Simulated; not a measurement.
# Charge state +1 of H_F in BaLiF3 (Pm-3m), part 2 of 2

One charge state (+1) of a hydrogen on a lattice site in BaLiF3 (Pm-3m), run in a cell of 80 host atoms with 1 F taken out and 1 H put in.

Plane-wave PAW DFT, PBEsol; relaxation and single points of a defect supercell at fixed charge in a uniform background.

So far: Starting point; Relaxation, PBEsol.

### Step 3. Levels and charges at this geometry

Level of this step: plane-wave PAW DFT, PBEsol; single point of a charged defect supercell on the structure relaxed with PBEsol.

The relaxed structure is kept and the sampling changed to a 2×2×2 shifted mesh. This run also reports how far each state near the gap is spread, and the spin density at the nuclei.

The sampling is now a 2×2×2 shifted mesh.

The input, qp1_M1.point/input.yaml:

```yaml
crystal:
  checkpoint: "../qp1_M1.relax.run"
  host: checkpoint
total_charge: 1
basis:
  ecutwfc: 420
  xc_grid: 2
hamiltonian:
  xc: pbesol
kpoints:
  mp_grid: { grid: [2, 2, 2], shift: [0.5, 0.5, 0.5] }
magnetization:
  spin_polarized: true
  initial_magnetization: 1
  spin_locking: { lock_magnetization: hard }
scf:
  occupations: { method: fermi_dirac, width: 0.01 }
  max_iter: 80
output:
  forces: true
  eigenvalues: true
  charged_corrections:
    epsilon: 2.69
    static_epsilon: 15.66
    defect_position: [0.5, 0.25, 0.75]
  eigenstates: { localisation: true }
  populations: true
  efg: {}
checkpoint:
  read: "../qp1_M1.relax.run"
  write: "../qp1_M1.point.run"
  compress: false
  write_wavefunctions: false
  write_every: 100000
```

Started as:

```console
dft run input.yaml --threads 4 --pin off --max-ram 7536MiB --backend cpu --events-out ev --progress --plain --runs-dir out
```

Numbers of over 12 decimals in the logs are rounded to 6 here.

Log:

```text
[...]
crystal.checkpoint: the structure is that of <dir>, a `relax` run, at its step 5: its result, under pbesol at a charge of 1 e; 80 atoms read, 0 with a starting moment; crystal.structure_sha256 for this input is
Ba: output.efg is read without spin–orbit coupling, which moves field gradients at and beside such atoms by some per cent and up to a factor of two; PAW files take it under magnetization.noncollinear and magnetization.spin_orbit
[...]
Crystal: 80 atoms, lattice volume = 992.541 Å³
Basis set: ecut = 420 eV, 19579 PW (Γ), exchange–correlation on 150×150×150 points (8 copies of the dense FFT grid, shifted against one another)
Bands: 349, of which v1, the nominal top of the filled ones, is band 269 counted from 1 (268 counted from 0)
Symmetry: 1 space group operations
[...]
k-points: 4 of 8 (time reversal used)
[...]
Stability of the state it starts from, as read at its close in the collinear treatment: not read negative (Ritz values of 1 − χ₀K, real part plus size of imaginary part, from 0.97 to 1.0, by its mixing steps under no symmetry); [...]
Starting moments: Σ|m| = 1 μB on 80 of 80 sites; this step starts from the density that it was given
[...]
iter 1 solved again at ethr=2.73e-7 eV; its pass at ethr=3.10e-3 eV (dr2=1.47e-3 eV) is discarded
SCF iter   1: F=—  HF=-134838.675967 eV  |F-HF|=—  |Δ(HF+E_count)|=         —  Δρ=3.38e-4 (↑3.26e-4 ↓3.38e-4)  dr2=2.68e-3  dr2_m=3.09e-5  M=1.000 μB ∫|m|=1.031 μB  β_m=0.30  ethr=2.73e-7  ⟨swp⟩=9.1  Hψ=20911  notcnv=0  defer=4
eigensolver tolerance schedule calibrated: the retry pair's looser diagonalisation under-reported the residual by θ = 0.45 (0.11/decade); [...]
[...]
SCF iter   2: F=—  HF=-134838.675390 eV  |F-HF|=—  |Δ(HF+E_count)|=   5.77e-4  Δρ=1.76e-4 (↑1.70e-4 ↓1.76e-4)  dr2=6.17e-4  dr2_m=1.72e-5  M=1.000 μB ∫|m|=1.031 μB  β_m=0.41  ethr=2.73e-7  ⟨swp⟩=2.4  Hψ=4056  notcnv=0  defer=4
[...]
SCF iter   8: F=-134838.676501 eV  HF=-134838.676501 eV  |F-HF|=2.33e-10  |Δ(HF+E_count)|=   3.49e-9  Δρ=1.36e-7 (↑1.31e-7 ↓1.36e-7)  dr2=4.87e-10  dr2_m=2.41e-12  M=1.000 μB ∫|m|=1.032 μB  ethr=1.01e-12  ⟨swp⟩=1.0  Hψ=7589  notcnv=0
SCF 1 converged in 8 iterations: F = -134838.676501 eV  dr2 = 4.87e-10
[...]
SCF converged after 8 iterations
[...]
an eigenvalue changed by more than its tolerance at an iteration that met the thresholds in force, so the SCF went on 1 time: the last check was not made
the last check of whether an eigenvalue changes by more than its tolerance under the output density was not made (no_room)
Magnetization: 1.0000 μB (269.0000 up, 268.0000 down)
Absolute magnetization: 1.0317 μB (∫|ρ↑−ρ↓|, with the PAW one-centre terms)
[...]
Per-site moments (μB) at R_I (Å): [(-4.733031632370492e-6, 1.140707), (5.577607321649926e-5, 1.143151), (8.519501527733922e-5, 0.810353), [... 77 left out ...]
Free energy (F): -134838.676501 eV
[...]
Internal energy: -134838.676501 eV  (E = F + TS)
E sigma→0 (E₀):  -134838.676501 eV
Fermi energy:    6.291061 (↑ 8.420403, ↓ 6.281024) eV
[...]
--- Forces (eV/Å), atoms counted from 1 ---
  atom   1  Ba     0.00009573    -0.00007674     0.00416637
  atom   2  Ba    -0.00311098    -0.00139170     0.00064992
  [... 5 atoms left out ...]
  atom   8  F      0.00821731     0.00223327    -0.00560098
  [... 5 atoms left out ...]
  atom  14  Li    -0.00720913    -0.00049532    -0.00121476
  [... 25 atoms left out ...]
  atom  40  F      0.00691088    -0.00346477     0.00215562
  [... 12 atoms left out ...]
  atom  53  Li     0.01080728    -0.00009341    -0.00097474
  [... 1 atom left out ...]
  atom  55  H      0.00109756     0.00231193     0.00252893
  [... 1 atom left out ...]
  atom  57  F     -0.00754828    -0.00199479    -0.00409245
  atom  58  F     -0.00448662    -0.00093350     0.01086566
  atom  59  F     -0.00704814    -0.00304680    -0.00002691
  atom  60  F     -0.00368795     0.00529510    -0.00359584
  [... 16 atoms left out ...]
  atom  77  F      0.00382024     0.00295664     0.00912021
  [... 3 atoms left out ...]
  max |Σ_I F_I| component: 9.10e-7 eV/Å
--- PAW observables at the nuclei: V_zz in 10²¹ V/m², potentials from the cell's mean, atoms counted from 1 ---
  [... 14 lines on atoms farther from the defect left out ...]
  atom   8  F  V_zz =    +1.732714   η = 0.1250   by run symmetry: allowed
            electrostatic potential = -740.472181 V   contact ρ = 3109.155505 e/Å³   contact ρ_s (e/Å³): all electrons +0.041146, valence +0.078843
  [... 10 lines on atoms farther from the defect left out ...]
  atom  14  Li V_zz =    +0.125232   η = 0.0030   by run symmetry: allowed
[...]
atom  40  F  V_zz =    +1.723300   η = 0.1269   by run symmetry: allowed
[...]
atom  53  Li V_zz =    +0.124435   η = 0.0053   by run symmetry: allowed
[...]
atom  55  H  V_zz =    +0.020809   η = 0.0306   by run symmetry: allowed
[...]
atom  57  F  V_zz =    +1.726543   η = 0.1303   by run symmetry: allowed
[...]
atom  58  F  V_zz =    +1.719542   η = 0.1259   by run symmetry: allowed
[...]
atom  59  F  V_zz =    +1.720843   η = 0.1316   by run symmetry: allowed
[...]
atom  60  F  V_zz =    +1.712058   η = 0.1280   by run symmetry: allowed
[...]
atom  77  F  V_zz =    +1.705081   η = 0.1347   by run symmetry: allowed
[...]
--- Charged-cell corrections in eV (Makov–Payne, q = +1.000 e, ε = 2.690 of the electrons, 15.660 with the ions) ---
[...]
E_corr1          = +0.774985  (monopole, q²α_M/2εL)
  F Makov-Payne    = n/a  (the rows are of the electrons' constant alone; dft place-levels tells what screens the charge)
[...]
--- Band table (eV; the first three rows and the last of 8) ---
[...]
[... further k-points left out ...]
--- Löwdin populations: 80 sites ---
  site symbol       q [e]    m [muB]
     0     Ba      8.1533     0.0000
     1     Ba      8.1506     0.0001
  [... 5 atoms left out ...]
     7      F      7.7358     0.0180
  [... 5 atoms left out ...]
    13     Li      2.3027     0.0072
  [... 25 atoms left out ...]
    39      F      7.7359     0.0179
  [... 12 atoms left out ...]
    52     Li      2.3027     0.0072
  [... 1 atom left out ...]
    54      H      1.0290     0.8057
  [... 1 atom left out ...]
    56      F      7.7358     0.0181
    57      F      7.7361     0.0174
    58      F      7.7358     0.0180
    59      F      7.7361     0.0174
  [... 16 atoms left out ...]
    76      F      7.7362     0.0172
  [... 3 atoms left out ...]
  spilling = 0.008792 (of n_electrons = 537.000000)
```

The job ended after 6.8 min (4 threads of Arm Neoverse V1, shared host; peak memory 6.4 GiB).

Under PBEsol at a 2×2×2 shifted mesh the largest force component on this structure is 0.01 eV/Å.

From eigenstates.tsv, first k-point; energies on the run's zero. The participation number counts the atoms that a state is spread over, of 80; bands count from 0.

```
spin  band  energy (eV)  occupation  participation  largest share on  share
down   262        4.871        1.00           40.6               F36   0.04
down   263        4.883        1.00           43.3               F36   0.04
down   264        4.891        1.00           37.5                F6   0.05
down   265        4.927        1.00           36.7               F46   0.05
down   266        4.982        1.00           39.7               F25   0.05
down   267        4.994        1.00           45.4               F36   0.03
down   268        7.562        0.00            2.1               H55   0.69
down   269       11.823        0.00           43.3              Ba61   0.04
down   270       11.889        0.00           44.0              Ba61   0.04
down   271       12.947        0.00           27.9              Ba52   0.09
down   272       12.967        0.00           37.7              Ba11   0.05
  up   263        4.879        1.00           43.0               F36   0.04
  up   264        4.888        1.00           37.1                F6   0.05
  up   265        4.923        1.00           35.7               F46   0.05
  up   266        4.952        1.00            8.8               H55   0.29
  up   267        4.981        1.00           39.0               F25   0.05
  up   268        4.991        1.00           44.6               F30   0.03
  up   269       11.821        0.00           43.4              Ba61   0.04
  up   270       11.878        0.00           44.0              Ba61   0.04
  up   271       12.821        0.00           20.0               H55   0.13
  up   272       12.889        0.00           27.6               H55   0.10
  up   273       13.011        0.00           37.1              Ba11   0.05
```

Under PBEsol at the first k-point of a 2×2×2 shifted mesh, the highest filled state is spin down, spread over 45 of 80 atoms, and the lowest empty one, 2.57 eV above it, is spin down, spread over 2 of 80 atoms.

Valence electrons by atom (Löwdin), nearest atoms first, with the excess over far atoms of the same element, which can also hold differences between inequivalent host sites (the log counts sites from 0):

```
atom  distance from the centre (Å)  electrons  excess
 H55                          0.02      1.029       -
Li53                          2.14      2.303  -0.003
Li14                          2.14      2.303  -0.003
 F58                          2.66      7.736  -0.008
 F59                          2.66      7.736  -0.009
 F77                          2.66      7.736  -0.008
 F40                          2.67      7.736  -0.009
 F57                          2.67      7.736  -0.009
```

The largest moments in the atoms' spheres: H55 0.63, F57 0.02, F8 0.02, F59 0.02, F40 0.02, F58 0.02 μB.

Contact couplings A = (2/3) μ0 ge μB gN μN ρs / (2S h), for each element's most abundant magnetic isotope:

```
atom  isotope  distance from the centre (Å)  contact spin density (e/Å³)  A (MHz)
 H55       1H                          0.02                         1.96   1295.6
 F57      19F                          2.67                       0.0413     25.8
  F8      19F                          2.67                       0.0411     25.7
 F59      19F                          2.66                       0.0411     25.6
 F40      19F                          2.67                       0.0407     25.4
 F58      19F                          2.66                       0.0395     24.7
 F60      19F                          2.67                       0.0393     24.5
 F49      19F                          2.67                       0.0391     24.4
 F77      19F                          2.66                       0.0390     24.3
Ba41    137Ba                          2.92                       0.0565      4.2
```

From the caveats of place-levels on the PBEsol run of this state at a 2×2×2 shifted mesh, each cut to its opening words:

- charge +1 (1 μB): its alignment with the host at atomic sites is doubtful: the mean over the far sites moves by -0.0621 eV from their farther parts to their nearer, more than [...]
- charge +1 (1 μB): its displacements don't fall off away from the defect: farther atoms stand 0.011 Å off the host's places

### Step 4. What came out

| Quantity | Value |
| --- | --- |
| charge | +1 |
| total moment | 1.00 μB, locked in the input |
| energy gained in the first finished relaxation of this state as set up | 1.22 eV, from the randomly displaced start |
| largest displacement from the ideal sites | 0.16 Å |
| neighbours of H55 | Li 2.14, Li 2.15, F 2.66, F 2.66, F 2.66, F 2.66, F 2.67, F 2.67, F 2.67, F 2.68 Å |
| correction by place-levels, image charge and alignment (PBEsol) | 0.07 eV |
| move of H55 off its site | 0.01 Å |
| highest filled state at the first k-point | spin down, spread over 45 of 80 atoms |
| lowest empty state at the first k-point | 2.57 eV above it, spin down, spread over 2 of 80 atoms |
| largest moment in an atom's sphere | 0.63 μB on H55 |
| largest contact hyperfine coupling | 1296 MHz (1H, H55) |

**Reading.** At charge +1 the cell relaxes by 1.22 eV from its start (a figure that depends in part on that start) in its first finished relaxation; after the last one (PBEsol) atoms stand up to 0.16 Å from the ideal sites; at the first k-point the highest filled state is spread over 45 of 80 atoms and the lowest empty one lies 2.57 eV above it. place-levels (PBEsol) holds charge +1 at 1 μB, and puts (+1/0) at 1.93 eV above the valence top, with a gap of 6.62 eV. The energy fell by 1.216 eV from the randomly displaced start; against the sites as typed, Li53 ends farthest off, by 0.16 Å, once the mean shift is taken out. Against a neutral run at the same places, place-levels reads the difference in charge as narrow (0.45 Å where it is widest against the cell, wide from 1.58 Å); the carrier so read can be that of either run. Keep in mind: PBEsol makes the gap too small and tends to spread out bound carriers; spin–orbit coupling, which can matter with heavy atoms, is left out.

[Logs are printed without paths, hosts, clocks, repeated set-up lines and the standing remarks that a program may print on its own settings, such as how far it seeks lower states.]

[Hosts, paths, dates, database ids (printed as entryN), source tags and the programs' standing remarks are cut or masked in the printed files.]

[A defect's name tells the site on which it was built; relaxed atoms can leave that site.]

[For some hosts the program warned that the k-mesh of the response run may be too coarse for force constants and the static dielectric constant; such warnings are not shown here.]
